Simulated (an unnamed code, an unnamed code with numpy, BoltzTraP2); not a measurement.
# C (Diamond): |S| of holes against n = N_ionised, fitted and tested on a withheld row

System: C (Diamond), 2 C in the cell, space group Fd-3m. Cell as run: a = 2.522, b = 2.522, c = 2.522 Å, angles 60.0, 60.0, 60.0°, 2 atoms. From the study “What limits the mobility in C (Diamond)”.

Method: DFT PBEsol, scalar-relativistic, plane waves, PAW (unnamed code). Settings shared by all rows: cutoff 420 eV. The crystal has no polar mode, so only acoustic and impurity scattering are counted; intervalley and optical deformation scattering would lower the mobility. These are closed-form models on parabolic, isotropic bands, good for trends. They leave out intervalley, optical deformation and piezoelectric scattering, so where polar coupling is weak the mobilities can be several times too high, for holes up to ten times. Semilocal functionals usually give gaps that are too small, and light masses that are too light along with them. The cell is held at the given size, where this functional leaves a pressure of -4.8 GPa; gaps, masses and elastic constants belong to that cell.

Parabolic valleys, relaxation times added by rate.

The table, with one value held back:

```csv
n = N_ionised (cm⁻³),|S| of holes (μV/K)
1.000e15,1073
1.000e16,912
1.000e17,759
1.000e18,579
1.000e19,?
1.000e20,135
```

Q: What |S| of holes should the row at n = N_ionised = 1.000e19 cm⁻³ hold? Fit a suitable law to the other rows.

**Law.** For a non-degenerate semiconductor the Seebeck coefficient moves by (k/e) ln 10 = 198 μV/K for each decade of carriers, a straight line in log10 n. Only rows with |S| over 200 μV/K (a picked bound, near the onset of degeneracy) and past any maximum of |S| are used. In symbols, S = c0 + c1 log10 n, with |S| of holes in μV/K.

**Fit.** Least squares on 4 rows: the means are 16.5 for log10 n and 830.75 for the value; the sums about the means are Sxx = 5 and Sxy = -817.5. So c1 = Sxy/Sxx = -163.5 and c0 = 830.75 − c1 × 16.5 = 3528.5.

```csv
n = N_ionised (cm⁻³),log10 n,computed,fit,computed − fit
1.000e15,15,1073,1076.0,-3.0
1.000e16,16,912,912.5,-0.5
1.000e17,17,759,749.0,10.0
1.000e18,18,579,585.5,-6.5
```

The slope is -164 μV/K a decade, 82 % of the non-degenerate 198.

**Prediction.** At n = N_ionised = 1.000e19 cm⁻³, log10 n = 19, so the law predicts 422.0 μV/K. The computed value is 350 μV/K, 72.0 below the prediction (17.1 % of it). The row lies beyond the fitted rows, so this is an extrapolation. The miss is 12 times the rms residual of the fit, 6.2.

So the prediction fails: the law follows the fitted rows but not this one.

Wall times in the study that this comes from, which may hold more runs than are used here (PBEsol, C, 2 atoms), all on 4 threads of Intel Xeon Platinum 8559C (Emerald Rapids), shared host:

| program | run | k-mesh | cutoff | dense mesh | runs | wall time |
| --- | --- | --- | --- | --- | --- | --- |
| unnamed code | SCF | 8×8×8 | 420 eV | – | 3 | 0.18 to 0.47 s each |
| unnamed code | SCF | 12×12×12 | 420 eV | – | 1 | 0.27 s |
| unnamed code | SCF, dense-mesh levels and bands, from a saved state | 12×12×12 | 420 eV | 24×24×24 | 1 | 0.63 s |
| unnamed code | SCF and states at listed k-points, from a saved state | 12×12×12 | 420 eV | – | 3 | 0.32 to 0.37 s each |
| BoltzTraP2 | BoltzTraP2 interpolation and integration | – | – | 24×24×24 | 1 | 9.7 s |
| unnamed code | SCF and states at listed k-points | 8×8×8 | 420 eV | – | 4 | 0.23 to 0.31 s each |
| unnamed code | relaxation of atoms and states at listed k-points | 8×8×8 | 420 eV | – | 2 | 0.59 to 0.65 s each |
| unnamed code | DFPT phonons | 12×12×12 | 420 eV | – | 1 | 4.3 s |

[Launcher and loader lines and one remark on files are left out of these logs.]

[Logs are printed without paths, hosts, clocks, repeated set-up lines and the standing remarks that a program may print on its own settings, such as how far it seeks lower states.]

[Hosts, paths, dates, database ids (printed as entryN), source tags and the programs' standing remarks are cut or masked in the printed files.]
